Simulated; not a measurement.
# Angle-resolved view of bilayer Zr2HBr2, part 2 of 4

Wanted: the bands by layer, the work function or ionisation potential, and valence spectra of bilayer Zr2HBr2.

DFT, PBE, plane-wave PAW, default files, scalar-relativistic.

So far, work function, upper face (eV): step 3 (relaxation) 3.78.

### Step 4. Bands by layer

The main run: bands along the zone's path, each state's share in the top and middle regions, the DOS and the planar potential.

The input, input.yaml:

```yaml
crystal:
  lattice:
    - [3.533494, 0.0, 0.0]
    - [0.0, 5.976166901, 0.0]
    - [0.0, 0.0, 31.4867556837]
  atoms:
    - { symbol: Br, position: [0.0, 0.4319765893, 0.7505933122] }
    - { symbol: Br, position: [0.5, 0.9319462978, 0.7489074132] }
    - { symbol: Zr, position: [0.0, 0.7633700697, 0.6908024296] }
    - { symbol: Zr, position: [0.5, 0.265256076, 0.6899790958] }
    - { symbol: H, position: [0.5, 0.6128034689, 0.6709735879] }
    - { symbol: H, position: [0.0, 0.8958295546, 0.6293858558] }
    - { symbol: Zr, position: [0.0, 0.2438105384, 0.6104898862] }
    - { symbol: Zr, position: [0.5, 0.7451100922, 0.609555846] }
    - { symbol: Br, position: [0.0, 0.5767317148, 0.551606213] }
    - { symbol: Br, position: [0.5, 0.0769879076, 0.5501318725] }
    - { symbol: Br, position: [0.5, 0.7324566404, 0.4498681275] }
    - { symbol: Br, position: [0.0, 0.2327128332, 0.448393787] }
    - { symbol: Zr, position: [0.5, 0.0643344558, 0.390444154] }
    - { symbol: Zr, position: [0.0, 0.5656340096, 0.3895101138] }
    - { symbol: H, position: [0.0, 0.9136149934, 0.3706141442] }
    - { symbol: H, position: [0.5, 0.1966410791, 0.3290264121] }
    - { symbol: Zr, position: [0.5, 0.544188472, 0.3100209042] }
    - { symbol: Zr, position: [0.0, 0.0460744783, 0.3091975704] }
    - { symbol: Br, position: [0.5, 0.8774982502, 0.2510925868] }
    - { symbol: Br, position: [0.0, 0.3774679587, 0.2494066878] }
kpoints:
  mp_grid: { grid: [10, 6, 1] }
scf:
  occupations: { method: fermi_dirac, width: 0.05 }
  n_extra_bands: 21
hamiltonian:
  xc: pbe
  pseudopotentials: { kind: paw }
output:
  forces: true
  write_potential: true
  volumetric_format: []
  dos:
    projected:
      site_lists:
        layer_1: [1, 0]
        layer_2: [3, 2]
        layer_3: [4]
        middle: [8, 9, 10, 11]
        other_layers: [5, 6, 7, 12, 13, 14, 15, 16, 17, 18, 19]
    de: 0.05
    e_range: [-30, 12]
    method: { smearing: { sigma: 0.15, scheme: gaussian } }
  eigenstates:
    kpoints:
      - [0.5, 0.0, 0.0]
      - [0.45833333, 0.0, 0.0]
      - [0.41666667, 0.0, 0.0]
      - [0.375, 0.0, 0.0]
      - [0.33333333, 0.0, 0.0]
      - [0.29166667, 0.0, 0.0]
      # [... 28 more points ...]
      - [0.5, 0.16666667, 0.0]
      - [0.5, 0.08333333, 0.0]
    e_range: [-8.0, 4.0]
    unfold:
      supercell_matrix: [[1, 0, 0], [0, 1, 0], [0, 0, 1]]
      layers:
        axis: 3
        edges: [0.122369, 0.34982, 0.399585, 0.600415, 0.650178, 0.877629]
```

On the command line:

```
dft run input.yaml --threads 8 --pin off --max-ram 20480MiB --backend cpu --events-out ev --progress --plain --runs-dir out
```

Numbers of over 12 decimals in the logs are rounded to 6 here.

Log:

```text
[...]
Crystal: 20 atoms, lattice volume = 664.898 Å³
Basis set: ecut = 420 eV, 12973 PW (Γ), exchange–correlation on 48×80×432 points (8 copies of the dense FFT grid, shifted against one another)
Bands: 99, of which v1, the nominal top of the filled ones, is band 78 counted from 1 (77 counted from 0)
Symmetry: 4 space group operations
[...]
k-points: 24 of 60
[...]
SCF iter   1: F=—  HF=-55818.292805 eV  |F-HF|=—  |Δ(HF+E_count)|=         —  Δρ=4.29e-3  dr2=3.11e-1  ethr=1.77e-3  ⟨swp⟩=7.8  Hψ=10873  notcnv=0  defer=48
[...]
SCF iter   8: F=-55818.278496 eV  HF=-55818.278496 eV  |F-HF|=6.26e-9  |Δ(HF+E_count)|=   6.62e-8  Δρ=9.08e-7  dr2=6.24e-9  ethr=6.41e-11  ⟨swp⟩=10.1  Hψ=16384  notcnv=0
SCF 1 converged in 8 iterations: F = -55818.278496 eV  dr2 = 6.24e-9
[...]
SCF converged after 8 iterations
Free energy (F): -55818.278496 eV
[...]
Internal energy: -55818.222778 eV  (E = F + TS)
E sigma→0 (E₀):  -55818.250637 eV
Entropy (-TS):   -0.055717 eV (-2.786 meV/atom)
Fermi energy:    4.676706 eV
[...]
--- Forces (eV/Å), atoms counted from 1 ---
  atom   1  Br     0.00000000     0.00051278     0.10635659
  atom   2  Br     0.00000000    -0.00378452     0.11224124
  atom   3  Zr     0.00000000    -0.02594622     0.10356735
  atom   4  Zr     0.00000000     0.00374110     0.07890697
  atom   5  H      0.00000000     0.00088305     0.00691309
  atom   6  H      0.00000000    -0.00100476    -0.00342309
  atom   7  Zr     0.00000000    -0.00389655    -0.01430789
  atom   8  Zr     0.00000000     0.02594630    -0.03953882
  atom   9  Br     0.00000000     0.00327301    -0.01067228
  atom  10  Br     0.00000000    -0.00084426     0.00074726
  atom  11  Br     0.00000000     0.00084426    -0.00074726
  atom  12  Br     0.00000000    -0.00327301     0.01067228
  atom  13  Zr     0.00000000    -0.02594630     0.03953882
  atom  14  Zr     0.00000000     0.00389655     0.01430789
  atom  15  H      0.00000000     0.00100476     0.00342309
  atom  16  H      0.00000000    -0.00088305    -0.00691309
  atom  17  Zr     0.00000000    -0.00374110    -0.07890697
  atom  18  Zr     0.00000000     0.02594622    -0.10356735
  atom  19  Br     0.00000000     0.00378452    -0.11224124
  atom  20  Br     0.00000000    -0.00051278    -0.10635659
  max |Σ_I F_I| component: 1.39e-17 eV/Å
--- Band table (eV; the first three rows and the last of 24) ---
  k-point 0: bands = [... 74 lower, 4.5305, 4.5672, 5.0091, 5.0296, 5.2526, 5.2781, 5.3738, 5.3969, ... 17 higher]
  k-point 1: bands = [... 74 lower, 4.5939, 4.6306, 4.9634, 4.9785, 5.2249, 5.2486, 5.3402, 5.3683, ... 17 higher]
  k-point 2: bands = [... 74 lower, 4.5418, 4.5759, 4.8743, 4.9074, 5.0045, 5.0139, 5.3793, 5.3947, ... 17 higher]
  k-point 23: bands = [... 74 lower, 3.5338, 3.5586, 4.0886, 4.0890, 4.1003, 4.1018, 6.7966, 6.8086, ... 17 higher]
```

The job ended after 15 s (8 threads of AMD EPYC 9B45 (Zen 5), shared host; peak memory 3.9 GiB; 1.9 min of CPU time).

Numbers from this step:

- free energy: -55818.2785 eV
- energy at zero smearing: -55818.2506 eV
- smearing term TS: 0.05572 eV
- Fermi energy: 4.677 eV
- zero of energy: Fermi level
- share of occupied states in no projected shell: 0.0069 of the occupied states in the window
- DOS at the Fermi level: 6.709 states/eV/cell
- work function, upper face: 3.795 eV
- work function, lower face: 3.795 eV

A(k,E), total over k along the path and E. Zero: Fermi level.

Values in eV⁻¹, 12 rows by 16 columns, each cell a mean:
```
 4.9  5.0  5.3  6.5  8.5  9.4  8.6  7.9  8.0  6.6  4.0  1.2  0.6  0.5  1.1  4.3
 4.9  4.9  4.8  4.7  5.3  5.3  6.3  5.9  5.3  5.0  2.5  1.1  0.9  0.9  2.0  4.6
 4.8  4.6  4.1  3.3  1.9  1.6  1.7  3.5  4.6  5.1  7.3  7.3  5.8  5.8  6.9  5.1
 4.9  5.2  5.4  5.2  4.7  4.5  4.5  3.8  3.4  3.9  4.7  5.7  6.0  5.7  4.7  4.8
 1.0  1.0  1.2  2.1  2.9  3.2  2.8  2.6  2.5  2.2  1.5  1.7  2.9  3.2  2.0  1.1
 0.5  0.5  0.7  1.4  3.0  3.9  2.0  1.2  1.0  0.8  0.7  0.7  0.8  0.8  0.6  0.5
 0.8  1.6  4.3  6.3  7.6  7.3  9.0  7.6  7.1  5.3  3.7  4.2  5.2  4.7  1.6  0.8
 6.0  6.2  5.9  6.6  7.5  7.9  7.3  7.9  7.2  8.0  8.6  7.9  7.4  8.1  9.5  6.5
13.6 11.5 10.4  9.8  6.5  5.5  6.2  8.2 10.5 10.9  9.3  8.3  7.6  7.5  9.4 13.2
 9.9 11.8  9.9  3.9  2.1  2.0  3.8  5.9  5.1  6.1  8.6  7.2  5.4  5.3  6.2  8.9
 5.1  4.1  4.2  5.7  6.3  6.2  5.0  3.2  3.3  3.8  4.7  7.0  8.3  8.4  8.2  5.9
 0.6  0.6  1.0  2.4  2.7  2.7  2.7  2.4  2.2  1.5  0.9  1.0  1.6  1.7  1.0  0.6
```
Columns: k along the path (Å⁻¹) from 0 to 2.83 (not evenly spaced); rows upwards: E (eV) from -7.7 to 1.19.

A(k,E), top over k along the path and E. Zero: Fermi level.

Ten even steps from '_' (0.10 eV⁻¹) to '@' (4.28 eV⁻¹), each cell a mean:
```
--::::::::------====++++++++============----------..________________..----
::::::--::::::------====++++++======++++++==--..________________________::
----------------::::----::----====----------::..______________________::--
................::::::::::::::..::::......::::--::..____________..::--::..
::::::::....::::..________________..::::::::::--==++==----------====--::::
::::::----==--::......______....::::::::------------======------==--::::::
----------::::::--------------::::............::::--::::::::::::..::::----
................::::::::::..........................::::----------::::....
____________________....................__________________________________
__________________________________________________________________________
________________....::--==--....__________________________________________
__________..::--====++++++**##++==----::....________________..____________
______..----::::----......::::++++++++++****++======++++******++--..______
....----::..----::::==========--====------============----------****--....
##**======++==--++**++======----::----------------------==========++%%####
@@@@%%##**++##%%##++==--------======**********++++++++++++======++**##@@@@
++++########++--::..........::::==******####%%%%##**==--::......::::--++++
==++++**##**--....____________::--::........::--====------------------====
++++==--::::==++==--::::::::----............::::::--++==--::::::--==****++
..........::....::----====--::::................::::--==++********==::....
____________..................................__________........__________
__________________..............__________________________________________
```
Columns: k along the path (Å⁻¹) from 0 to 2.83 (not evenly spaced); rows upwards: E (eV) from -7.7 to 1.19.

A(k,E), middle over k along the path and E. Zero: Fermi level.

Ten even steps from '0' (0.10 eV⁻¹) to '9' (6.25 eV⁻¹), each cell a mean:
```
1111111122222222222211111000000000021
1111111111222222222222100000000000001
1111111111111112111111100000000000011
0000000001111100100000111000000000110
0000000000000000000000111211111111100
0001111100000000111111111112211111000
0000000011111111000000001111111100000
0000000000000000000000000001111111000
0000000000000000000000000000000000000
0000000000000000000000000000000000000
0000000011233311000000000000000000000
0000012455777886433221000000111000000
0001343344322247777777655556677631000
1244323433566665755555677766555687421
8865667666543334454444444444555557998
9877765664332223358888765445444456799
6776556432222222233334565433211122356
4568974210000012544444456533222222344
7664345543211234211112223554322224677
1111111124444431111110111235777776421
0000000110011100000000000001222211000
0000000001111110000000000000000000000
```
Columns: k along the path (Å⁻¹) from 0 to 2.83 (not evenly spaced); rows upwards: E (eV) from -7.7 to 1.19.

Peaks of A(k,E) at the labelled points: for each region the eleven nearest the zero at most, each over 6 % of that point's highest, and the highest may be left out; weight and spread sum the levels within three half widths or 0.3 eV, so near peaks share levels. Peaks of the spectral function, the first 40 of 90 rows:

```
point  weight on  E (eV)  A (1/eV)  weight near the peak  rms spread of levels (eV)
    X      total   -6.32     12.46                     8                      0.111
    X      total    -6.2     12.46                     8                      0.111
    X      total    -5.6     11.61                     8                      0.197
    X      total   -4.94     18.64                    15                      0.202
    X      total    -1.5     9.046                     4                      0.006
    X      total   -0.76      9.24                     4                      0.004
    X      total    0.16     8.509                     4                      0.048
    X      total     0.9     9.105                     4                      0.019
    X        top   -6.18     3.388                  1.95                      0.103
    X        top   -5.62     2.843                 2.043                      0.217
    X        top   -4.96     5.409                 4.007                      0.187
    X        top    -1.5     2.259                 0.999                      0.006
    X        top   -0.76     2.309                 0.999                      0.003
    X        top    0.16     2.125                 0.999                      0.048
    X        top     0.9     2.274                 0.998                      0.018
    X     middle   -6.34     5.267                 3.234                      0.112
    X     middle   -5.46     4.627                 3.783                       0.21
    X     middle    -4.9     7.208                 6.246                      0.216
    X     middle    -1.5     1.013                 0.428                      0.006
    X     middle   -0.76     1.103                 0.457                      0.005
    X     middle    0.16      1.59                 0.748                      0.048
    X     middle     0.9     1.915                 0.847                       0.02
    Γ      total   -4.24     10.34                     7                       0.19
    Γ      total   -3.32     14.38                     8                      0.079
    Γ      total   -2.08     5.114                     3                      0.206
    Γ      total   -1.46      6.13                     4                      0.151
    Γ      total   -0.12     5.397                     2                      0.018
    Γ      total    0.66     10.28                    10                      0.246
    Γ      total    0.98     11.31                    10                       0.27
    Γ        top   -4.22     2.509                  1.86                      0.212
    Γ        top    -3.3     3.658                     2                      0.069
    Γ        top   -2.06     1.268                 0.667                      0.192
    Γ        top   -1.46     1.801                 1.012                       0.12
    Γ        top   -0.12     1.339                 0.496                      0.018
    Γ        top    0.66     2.557                 2.489                      0.245
    Γ        top    0.98     2.823                 2.497                       0.27
    Γ     middle   -3.34     6.539                 3.679                       0.08
    Γ     middle   -2.08     0.862                 0.495                      0.216
    Γ     middle   -1.46     0.889                 0.664                      0.177
    Γ     middle   -1.24     0.878                 0.664                      0.177
```

The DOS has structure finer than the step of the table below, so its rows give means over 1 eV, whole bins alone (the curve runs from -29.8 to 1.93 eV). Peaks (eV: height): total -27.4: 77.3, -16.4: 23.7, -5.0: 25.7; Br 4p -6.4: 10.0, -5.0: 19.7, -4.1: 13.3; Zr 4d -5.0: 3.40, -1.7: 8.57, -0.9: 10.8, 1.4: 11.2; H 1s -27.8: 0.459, -6.7: 2.20, -5.8: 1.91, -4.8: 1.43; Zr 5s -16.9: 1.34, -6.8: 1.44, -5.2: 0.655, -1.3: 1.25.

* holds the states left over by the projection beside any projected weight of its own. DOS against E, zero at the Fermi level; means over each step; 7 of 8 lines; values in states/eV/cell:

```
E (eV)    total   Br 4p   Zr 4d     H 1s    Zr 5s   Zr 5p*    Br 4s
   -29        0       0       0        0        0        0        0
   -28     11.8  0.0686  0.0596    0.149   0.0446        0   0.0310
   -27     36.2   0.146   0.146   0.0427    0.106        0   0.0469
   -26   4.7e-4       0       0        0        0        0        0
   -25        0       0       0        0        0        0        0
   -24        0       0       0        0        0        0        0
   -23        0       0       0        0        0        0        0
   -22        0       0       0        0        0        0        0
   -21        0       0       0        0        0        0        0
   -20        0       0       0        0        0        0        0
   -19        0       0       0        0        0        0        0
   -18  0.00156       0  2.2e-5        0   2.6e-4   1.5e-5  0.00126
   -17     9.64  0.0624   0.475  0.00305    0.733   0.0915     8.27
   -16     6.36  0.0244   0.428  0.00149    0.139   0.0452     5.71
   -15        0       0       0        0        0        0        0
   -14        0       0       0        0        0        0        0
   -13        0       0       0        0        0        0        0
   -12        0       0       0        0        0        0        0
   -11        0       0       0        0        0        0        0
   -10        0       0       0        0        0        0        0
    -9        0       0       0        0        0        0        0
    -8    0.295  0.0757  0.0290   0.0852   0.0896  0.00429   0.0111
    -7     6.65    2.92    1.07     1.40     1.04    0.120   0.0956
    -6     13.8    9.01    2.38     1.48    0.619    0.207    0.110
    -5     20.1    15.4    2.69    0.997    0.464    0.319    0.278
    -4     13.2    10.9    1.58    0.358   0.0872    0.164   0.0441
    -3     1.95    1.64   0.279   0.0118  0.00214   0.0157  0.00113
    -2     4.91   0.445    3.75   0.0153    0.508    0.181   0.0183
    -1     11.1   0.785    8.88   0.0228    0.898    0.435   0.0417
     0     7.03   0.491    6.13  0.00864    0.126    0.238   0.0310
     1     11.2    1.03    9.42   0.0256    0.225    0.431   0.0614
```

Simulated valence spectra by photon energy, shown to 13 eV, since a deeper line would dwarf them at some energies; the 100 % can be that line's tail at the edge; this run's widths, added to any smearing of the DOS itself: Gaussian 0.3 eV, Lorentzian 0.2 eV. The intensity by binding energy, zero at the Fermi level; values in % of the maximum within 13 eV:

```
binding energy (eV)  21.2 eV  150 eV  1486.7 eV  5950 eV  8047.8 eV
               -1.0     1.40    1.41      0.891    0.594      0.574
               -0.5     3.17    3.17       1.85     1.07       1.00
                0.0     23.6    23.3       12.6     5.98       5.33
                0.5     50.0    49.7       26.6     13.0       11.8
                1.0     60.7    60.5       33.0     17.1       15.9
                1.5     51.4    51.7       29.1     16.7       16.0
                2.0     25.8    25.9       15.1     9.25       8.94
                2.5     5.79    5.79       4.25     3.36       3.30
                3.0     9.36    9.24       8.81     8.28       8.15
                3.5     41.9    40.8       41.9     40.6       39.9
                4.0     63.7    61.6       64.6     63.4       62.5
                4.5     70.3    67.4       71.7     71.6       71.1
                5.0     99.4    99.4       99.4     99.4       99.4
                5.5     70.3    69.8       67.4     66.1       65.9
                6.0     58.5    55.9       55.4     54.4       54.3
                6.5     54.6    52.2       50.6     50.6       51.0
                7.0     20.4    19.7       18.2     19.7       20.7
                7.5     6.63    6.80       6.17     7.44       8.09
                8.0     1.97    2.04       1.94     2.15       2.27
                8.5     1.07    1.14       1.10     1.20       1.26
                9.0    0.738   0.826      0.806    0.903      0.949
                9.5    0.553   0.658      0.646    0.752      0.799
               10.0    0.434   0.557      0.551    0.671      0.723
               10.5    0.351   0.496      0.493    0.632      0.692
               11.0    0.292   0.461      0.461    0.625      0.695
               11.5        -   0.448      0.448    0.646      0.729
               12.0        -   0.454      0.455    0.696      0.797
               12.5        -   0.483      0.481    0.783      0.909
```

Maxima picked by a test of local sharpness, so broad peaks and shoulders can be missing; peaks within 0.45 eV of a curve's cut are left out. Valence peaks, by row:

```
photon energy (eV)  binding energy (eV)  height (% of the maximum within 13 eV)  main shell  its share (%)
              21.2                 6.25                                   59.03       Br 4p          70.31
              21.2                    5                                     100       Br 4p          78.58
              21.2                 0.95                                   61.13       Zr 4d          93.59
               150                 27.3                                   390.5       Zr 4p          99.11
               150                 16.5                                   135.9       Br 4s          94.11
               150                  6.3                                   56.58       Br 4p           69.5
               150                    5                                     100       Br 4p          77.03
               150                 0.95                                   60.88       Zr 4d          91.38
              1487                 27.3                                   684.6       Zr 4p          99.59
              1487                 16.5                                   120.9       Br 4s          96.07
              1487                  6.2                                   56.16       Br 4p          84.49
              1487                    5                                     100       Br 4p          87.67
              1487                 0.95                                   33.05       Zr 4d          82.36
              5950                 27.3                                   903.3       Zr 4p          99.61
              5950                 16.5                                   271.6       Br 4s          98.55
              5950                 6.25                                   55.65       Br 4p          87.43
              5950                    5                                     100       Br 4p          89.34
              5950                 1.25                                    17.7       Zr 4d          44.99
              8048                 27.3                                   936.7       Zr 4p          99.57
              8048                 16.5                                   337.6       Br 4s          98.74
              8048                 6.25                                   55.74       Br 4p          86.21
              8048                    5                                     100       Br 4p          88.14
              8048                 1.25                                   16.82       Zr 4d          36.06
```

(Continued in part 3 of 4.)

[Logs are printed without paths, hosts, clocks, repeated set-up lines and the standing remarks that a program may print on its own settings, such as how far it seeks lower states.]

[Hosts, paths, dates, database ids (printed as entryN), source tags and the programs' standing remarks are cut or masked in the printed files.]

[Maps of the electrostatic potential energy from the program leave out the sawtooth potential of an applied field or a dipole correction, so their vacuum need not be flat; work functions include it.]
